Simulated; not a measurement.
## The vacancy V_K in K2TiF6 (P-3m1) at charge 0

One charge state (0) of a vacancy in K2TiF6 (P-3m1), run in a cell of 54 host atoms with 1 K taken out.

Method: plane-wave PAW DFT, PBEsol, HSE06 and PBE0 form with 0.429 exact exchange; relaxation and single points of a defect supercell.

Most raw output is cut from this account.

In doubt: the hybrid run may have settled on a false gap or state (step 3), so the values of those runs are not to be relied on.

## Step 1: The starting structure

The cell holds 53 atoms: 11 K, 6 Ti and 36 F. Cell: a = 9.892 Å, b = 9.892 Å, c = 9.271 Å, α = 90.0°, β = 90.0°, γ = 120.0°. It derives from K2TiF6 (space group P-3m1). Nearest the centre at fractional (0.667, 0.667, 0.650): F44 at 2.81 Å, F37 at 2.81 Å, F41 at 2.81 Å, F50 at 2.88 Å, F51 at 2.88 Å, F49 at 2.88 Å, F52 at 2.88 Å, F47 at 2.88 Å.

Structure file:

```xyz
53
Lattice="8.5671 4.9462 0.0000 -8.5671 4.9462 0.0000 0.0000 0.0000 9.2708" Properties=species:S:1:pos:R:3 pbc="T T T"
K    -5.7114    3.2975    3.2439
K     0.0000    3.2974    3.2439
K     5.7114    3.2975    3.2439
K    -2.8557    1.6487    1.3915
K     2.8557    1.6487    1.3915
K     0.0000    6.5950    1.3915
Ti    0.0000    0.0000    0.0000
Ti   -2.8558    4.9462    0.0000
Ti    2.8558    4.9462    0.0000
F     1.3456    0.7769    3.5904
F    -1.5101    5.7231    3.5904
F     4.2014    5.7231    3.5904
F    -1.3456    0.7769    3.5904
F    -4.2014    5.7231    3.5904
F     1.5101    5.7231    3.5904
F    -2.8558    3.3924    3.5904
F     2.8558    3.3924    3.5904
F     0.0000    8.3386    3.5904
F     0.0000    1.5538    1.0450
F    -2.8558    6.5000    1.0450
F     2.8558    6.5000    1.0450
F    -4.2014    4.1693    1.0450
F     1.5101    4.1693    1.0450
F     7.2215    4.1693    1.0450
F    -7.2215    4.1693    1.0450
F    -1.5101    4.1693    1.0450
F     4.2014    4.1693    1.0450
K    -5.7114    3.2975    7.8794
K     0.0000    3.2974    7.8794
K     5.7114    3.2975    7.8794
K    -2.8557    1.6487    6.0269
K     2.8557    1.6487    6.0269
Ti    0.0000    0.0000    4.6354
Ti   -2.8558    4.9462    4.6354
Ti    2.8558    4.9462    4.6354
F     1.3456    0.7769    8.2258
F    -1.5101    5.7231    8.2258
F     4.2014    5.7231    8.2258
F    -1.3456    0.7769    8.2258
F    -4.2014    5.7231    8.2258
F     1.5101    5.7231    8.2258
F    -2.8558    3.3924    8.2258
F     2.8558    3.3924    8.2258
F     0.0000    8.3386    8.2258
F     0.0000    1.5538    5.6804
F    -2.8558    6.5000    5.6804
F     2.8558    6.5000    5.6804
F    -4.2014    4.1693    5.6804
F     1.5101    4.1693    5.6804
F     7.2215    4.1693    5.6804
F    -7.2215    4.1693    5.6804
F    -1.5101    4.1693    5.6804
F     4.2014    4.1693    5.6804
```

The host's dielectric constants go in as inputs: (2.35, 2.35, 2.30) for the electrons alone, (9.46, 9.46, 10.69) with the ions, computed on the host (DFPT, PBEsol).

The cell's shortest repeat is 9.3 Å.

The run is spin-polarised, with the moment locked to 1 μB.

## Step 2: Geometry, PBEsol

Random displacements of about 0.05 Å break the site symmetry at the start, so that the relaxation can reach a distorted minimum if there is one. Forces are taken at one point at (¼, ¼, ¼). The electron count is odd, so at least one spin is unpaired; this run locks the moment at 1 μB.

A first try with fixed occupations did not converge (60 cycles in all, 2.5 s). This run has a Fermi–Dirac width of 0.01 eV.

The input, q0_M1.relax_smeared/input.yaml:

```yaml
crystal:
  lattice:
    - [8.56710569, 4.94622077, 0.0]
    - [-8.56710569, 4.94622077, 0.0]
    - [0.0, 0.0, 4.63540448]
  atoms:
    - { symbol: K, position: [0.0, 0.666667, 0.699813] }
    - { symbol: K, position: [0.333333, 0.333333, 0.699813] }
    - { symbol: K, position: [0.666667, 0.0, 0.699813] }
    - { symbol: K, position: [0.0, 0.333333, 0.300187] }
    - { symbol: K, position: [0.333333, 0.0, 0.300187] }
    - { symbol: K, position: [0.666667, 0.666667, 0.300187] }
    - { symbol: Ti, position: [0.0, 0.0, 0.0] }
    - { symbol: Ti, position: [0.333333, 0.666667, 0.0] }
[... 15 atom lines left out ...]
    - { symbol: F, position: [0.842929, 0.0, 0.225446] }
    - { symbol: F, position: [0.0, 0.842929, 0.225446] }
    - { symbol: F, position: [0.333333, 0.509596, 0.225446] }
    - { symbol: F, position: [0.666667, 0.176262, 0.225446] }
  supercell: [1, 1, 2]
  defects: [{ vacancy: 32 }]
basis:
  ecutwfc: 420
  xc_grid: 2
hamiltonian:
  xc: pbesol
kpoints:
  mp_grid: { grid: [1, 1, 1], shift: [0.25, 0.25, 0.25] }
magnetization:
  spin_polarized: true
  initial_magnetization: 1
  spin_locking: { lock_magnetization: hard }
scf:
  occupations: { method: fermi_dirac, width: 0.01 }
  max_iter: 60
output:
  forces: true
  charged_corrections:
    epsilon: [2.35, 2.35, 2.3]
    static_epsilon: [9.46, 9.46, 10.69]
    defect_position: [0.666667, 0.666667, 0.650093]
relax:
  f_tol: 0.02
  max_steps: 60
  random_displacement: { amplitude: 0.05, seed: 8945 }
checkpoint:
  write: "../q0_M1.relax_smeared.run"
  compress: false
  write_wavefunctions: true
  write_every: 100000
```

Command:

```sh
$ dft run input.yaml --threads 32 --pin off --max-ram 84787MiB --backend cuda --events-out ev --progress --plain --runs-dir out --max-vram 78GiB
```

It took 21 s on 1 × NVIDIA GB200 with 32 threads of Arm Neoverse V2, shared host; peak memory 1.5 GiB; 86 s of CPU time.

The steps of the relaxation:

```csv
step,energy less that of the first step (eV),largest force component (eV/Å)
1,0.0000,1.9034
2,-0.5122,0.8300
3,-0.6962,0.1358
4,-0.7145,0.0572
5,-0.7154,0.0320
6,-0.7158,0.0043
```

The atoms that moved most (Å, from the sites as typed, ahead of the random displacement):

```csv
atom,dx,dy,dz,length
K30,0.180,-0.104,-0.131,0.245
K28,-0.179,-0.103,-0.131,0.244
K29,-0.001,0.208,-0.128,0.244
F47,0.099,-0.009,-0.036,0.106
F46,-0.098,-0.010,-0.036,0.105
F51,0.041,0.091,-0.033,0.105
F50,-0.041,0.090,-0.034,0.104
F49,0.059,-0.080,-0.029,0.104
```

The largest force component ends at 0.0043 eV/Å, within the tolerance of 0.02 eV/Å. The energy fell by 0.72 eV, counted from the randomly displaced start.

The atoms nearest to the centre after the run:

```csv
atom,distance (Å)
F41,2.888
F37,2.888
F44,2.889
F50,2.979
F51,2.979
F47,2.981
F46,2.981
F52,2.981
F49,2.982
```

## Step 3: Relaxation, HSE06

A change of functional changes the forces, most of all where a carrier localises, so the structure is relaxed again under HSE06.

The sampling is now the zone centre alone.

The input, q0_M1.hrelax/input.yaml:

```yaml
crystal:
  checkpoint: "../q0_M1.relax_smeared.run"
  host: checkpoint
basis:
  ecutwfc: 420
  xc_grid: 2
hamiltonian:
  xc: hse06
kpoints:
  mp_grid: { grid: [1, 1, 1] }
magnetization:
  spin_polarized: true
  initial_magnetization: 1
  spin_locking: { lock_magnetization: hard }
scf:
  occupations: { method: fermi_dirac, width: 0.01 }
  max_iter: 60
output:
  forces: true
  charged_corrections:
    epsilon: [2.35, 2.35, 2.3]
    static_epsilon: [9.46, 9.46, 10.69]
    defect_position: [0.666667, 0.666667, 0.650093]
relax:
  f_tol: 0.03
  max_steps: 40
  escape_saddle: false
checkpoint:
  read: "../q0_M1.relax_smeared.run"
  write: "../q0_M1.hrelax.run"
  compress: false
  write_wavefunctions: true
  write_every: 100000
```

Wall time 2.5 min (1 × NVIDIA GB200 with 32 threads); peak memory 1.7 GiB.

Step by step:

```csv
step,energy less that of the first step (eV),largest force component (eV/Å)
1,0.0000,0.2076
2,-0.0419,0.1246
3,-0.0489,0.1516
4,-0.0574,0.3935
5,-0.0813,0.6003
6,-0.0118,0.7595
7,-0.1251,0.5570
8,-0.1593,0.8114
9,-0.2063,0.8941
10,-0.2698,0.9135
11,-0.3580,0.9614
12,-0.4385,0.6958
13,-0.5992,0.8136
14,-0.6689,0.4959
15,-0.7168,0.3537
16,-0.7328,0.1533
17,-0.7383,0.0602
18,-0.7341,0.1834
19,-0.7401,0.0211
```

Relaxation steps 6, 18 were tried and not accepted.

The atoms that moved most (Å):

```csv
atom,dx,dy,dz,length
F10,-0.371,0.061,-0.119,0.394
F13,0.337,0.056,-0.110,0.359
Ti33,0.000,-0.177,0.235,0.294
K2,0.000,0.223,-0.032,0.225
F45,0.001,-0.154,0.079,0.173
K1,0.112,-0.108,-0.074,0.172
K3,-0.106,-0.104,-0.070,0.164
K32,0.085,0.057,0.096,0.140
```

The largest force component ends at 0.0211 eV/Å, within the tolerance of 0.03 eV/Å. The energy fell by 0.74 eV.

The atoms nearest to the centre after the run:

```csv
atom,distance (Å)
F44,2.856
F37,2.879
F41,2.883
F18,2.954
F52,2.975
F49,2.975
F47,2.984
F46,2.985
F50,3.022
F51,3.027
```

## Step 4: Single point on the relaxed structure

This run also reports how far each state near the gap is spread, and the spin density at the nuclei.

The input, q0_M1.hyb/input.yaml:

```yaml
crystal:
  checkpoint: "../q0_M1.hrelax.run"
  host: checkpoint
basis:
  ecutwfc: 420
  xc_grid: 2
hamiltonian:
  xc: hse06
kpoints:
  mp_grid: { grid: [1, 1, 1] }
magnetization:
  spin_polarized: true
  initial_magnetization: 1
  spin_locking: { lock_magnetization: hard }
scf:
  occupations: { method: fermi_dirac, width: 0.01 }
  max_iter: 60
output:
  forces: true
  charged_corrections:
    epsilon: [2.35, 2.35, 2.3]
    static_epsilon: [9.46, 9.46, 10.69]
    defect_position: [0.666667, 0.666667, 0.650093]
  eigenvalues: true
  eigenstates: { localisation: true }
  efg: {}
checkpoint:
  read: "../q0_M1.hrelax.run"
  write: "../q0_M1.hyb.run"
  compress: false
  write_wavefunctions: false
  write_every: 100000
```

Elapsed: 10 s, on 1 × NVIDIA GB200 with 32 threads; peak memory 1.9 GiB; 84 s of CPU time.

From eigenstates.tsv, first k-point; energies on the run's zero. The participation number counts the atoms that a state is spread over, of 53; bands count from 0.

```csv
spin,band,energy (eV),occupation,participation,largest share on,share
down,205,-0.297,1.00,20.0,F21,0.10
down,206,-0.274,1.00,16.8,F23,0.10
down,207,-0.255,1.00,11.1,F14,0.16
down,208,-0.220,1.00,12.1,F53,0.13
down,209,-0.207,1.00,16.4,F17,0.11
down,210,-0.177,1.00,10.1,F17,0.17
down,211,2.355,0.00,2.1,F13,0.49
down,212,6.224,0.00,1.6,Ti33,0.78
down,213,6.379,0.00,1.6,Ti33,0.77
down,214,6.455,0.00,1.6,Ti33,0.77
down,215,7.072,0.00,3.7,Ti7,0.47
up,206,-0.298,1.00,19.9,F21,0.10
up,207,-0.274,1.00,17.2,F23,0.09
up,208,-0.259,1.00,11.3,F14,0.15
up,209,-0.221,1.00,12.2,F53,0.13
up,210,-0.208,1.00,16.3,F17,0.11
up,211,-0.179,1.00,10.1,F17,0.17
up,212,6.231,0.00,1.6,Ti33,0.78
up,213,6.388,0.00,1.6,Ti33,0.77
up,214,6.421,0.00,1.6,Ti33,0.78
up,215,7.072,0.00,3.7,Ti7,0.47
up,216,7.089,0.00,3.4,Ti7,0.51
```

Under HSE06 at the zone centre alone, the highest filled state is spin down, spread over 10 of 53 atoms, and the lowest empty one, 2.53 eV above it, is spin down, spread over 2 of 53 atoms.

The largest moments in the atoms' spheres: F13 0.49, F10 0.48, Ti33 -0.01, F12 0.00, F14 0.00, F17 0.00 μB.

Contact couplings A = (2/3) μ0 ge μB gN μN ρs / (2S h), for each element's most abundant magnetic isotope:

```csv
atom,isotope,distance from the centre (Å),contact spin density (e/Å³),A (MHz)
F10,19F,5.02,0.716,446.6
F13,19F,5.02,0.713,444.7
F19,19F,6.49,-0.0104,-6.5
F45,19F,4.73,-0.0102,-6.3
Ti33,47Ti,3.33,-0.151,5.7
F18,19F,2.95,-0.00713,-4.4
F12,19F,5.05,0.00585,3.6
F14,19F,5.06,0.00504,3.1
F17,19F,4.99,0.00247,1.5
F16,19F,4.99,0.00244,1.5
```

## Step 5: Single point

The energy is taken again at one point at (¼, ¼, ¼), on the same structure.

The sampling is now one point at (¼, ¼, ¼).

q0_M1.hybq/input.yaml, as its differences from q0_M1.hyb/input.yaml of step 4:

```diff
@@ -9,3 +9,3 @@
 kpoints:
-  mp_grid: { grid: [1, 1, 1] }
+  mp_grid: { grid: [1, 1, 1], shift: [0.25, 0.25, 0.25] }
 magnetization:
@@ -24,7 +24,5 @@
   eigenvalues: true
-  eigenstates: { localisation: true }
-  efg: {}
 checkpoint:
   read: "../q0_M1.hrelax.run"
-  write: "../q0_M1.hyb.run"
+  write: "../q0_M1.hybq.run"
   compress: false
```

Run time: 17 s. Hardware: 1 × NVIDIA GB200 with 32 threads; peak memory 2 GiB.

Under HSE06 at one point at (¼, ¼, ¼) the largest force component on this structure is 0.02 eV/Å. Filled and empty levels lie 2.51 eV apart.

The largest moments in the atoms' spheres: F13 0.49, F10 0.48, Ti33 -0.01, F12 0.00, F14 0.00, F16 0.00 μB.

## Step 6: Single point, PBE0 form with 0.429 exact exchange

PBE0 form with 0.429 exact exchange on the same structure is run to see how far the result rests on the functional; the sampling changes too, to the zone centre alone, so differences hold both changes.

The sampling is now the zone centre alone.

q0_M1.hyb2/input.yaml, as its differences from q0_M1.hybq/input.yaml of step 5:

```diff
@@ -7,5 +7,5 @@
 hamiltonian:
-  xc: hse06
+  xc: { preset: pbe0, exx: 0.429 }
 kpoints:
-  mp_grid: { grid: [1, 1, 1], shift: [0.25, 0.25, 0.25] }
+  mp_grid: { grid: [1, 1, 1] }
 magnetization:
@@ -26,3 +26,3 @@
   read: "../q0_M1.hrelax.run"
-  write: "../q0_M1.hybq.run"
+  write: "../q0_M1.hyb2.run"
   compress: false
```

Run time: 8.7 s. Hardware: 1 × NVIDIA GB200 with 32 threads; peak memory 1.8 GiB; 24 s of CPU time.

Under PBE0 form with 0.429 exact exchange at the zone centre alone the largest force component on this structure is 0.35 eV/Å, so it isn't at rest in these settings. Filled and empty levels lie 5.84 eV apart, against 2.53 eV under HSE06 at the same k-points.

The largest moments in the atoms' spheres: F13 0.51, F10 0.50, Ti33 -0.01, F12 0.00, F14 0.00, F45 0.00 μB.

## Step 7: Results

- charge: 0
- total moment: 1.00 μB, locked in the input
- energy gained in the first finished relaxation of this state as set up: 0.72 eV, from the randomly displaced start
- largest displacement from the ideal sites (HSE06): 0.44 Å, counted against the far atoms
- atoms nearest to the centre (HSE06): F 2.86, F 2.88, F 2.88, F 2.95, F 2.97, F 2.98, F 2.98, F 2.99, F 3.02, F 3.03 Å
- highest filled state at the first k-point: spin down, spread over 10 of 53 atoms
- lowest empty state at the first k-point: 2.53 eV above it, spin down, spread over 2 of 53 atoms
- largest moment in an atom's sphere: 0.49 μB on F13, 5.0 Å from the centre; 1 other comes within a tenth of that
- largest contact hyperfine coupling: 447 MHz (19F, F10)
- largest moment in an atom's sphere: 0.49 μB on F13, 5.0 Å from the centre; 1 other comes within a tenth of that
- largest moment in an atom's sphere: 0.51 μB on F13, 5.0 Å from the centre; 1 other comes within a tenth of that

In words: At charge 0 the cell relaxes by 0.72 eV from its start (a figure that depends in part on that start) in its first finished relaxation; after the last one (HSE06) atoms stand up to 0.44 Å from the ideal sites; at the first k-point the highest filled state is spread over 10 of 53 atoms and the lowest empty one lies 2.53 eV above it. The energy fell by 0.716 eV from the randomly displaced start; against the sites as typed, K30 ends farthest off, by 0.25 Å. Under HSE06, from the first step to the last the energy fell by 0.740 eV, and the largest move was 0.39 Å (F10). Judged within 0.08 Å, the space group went from P31m to Cm. Fixed occupations did not converge here, and a width of 0.01 eV did. Keep in mind: sampling at the zone centre alone can move energies of charged and open-shell states by tenths of an eV or more in cells of this size; the structures are those of HSE06; force components of up to 0.35 eV/Å remain in a run at the final settings.

[Logs are printed without paths, hosts, clocks, repeated set-up lines and the standing remarks that a program may print on its own settings, such as how far it seeks lower states.]

[Hosts, paths, dates, database ids (printed as entryN), source tags and the programs' standing remarks are cut or masked in the printed files.]

[A defect's name tells the site on which it was built; relaxed atoms can leave that site.]

[For some hosts the program warned that the k-mesh of the response run may be too coarse for force constants and the static dielectric constant; such warnings are not shown here.]
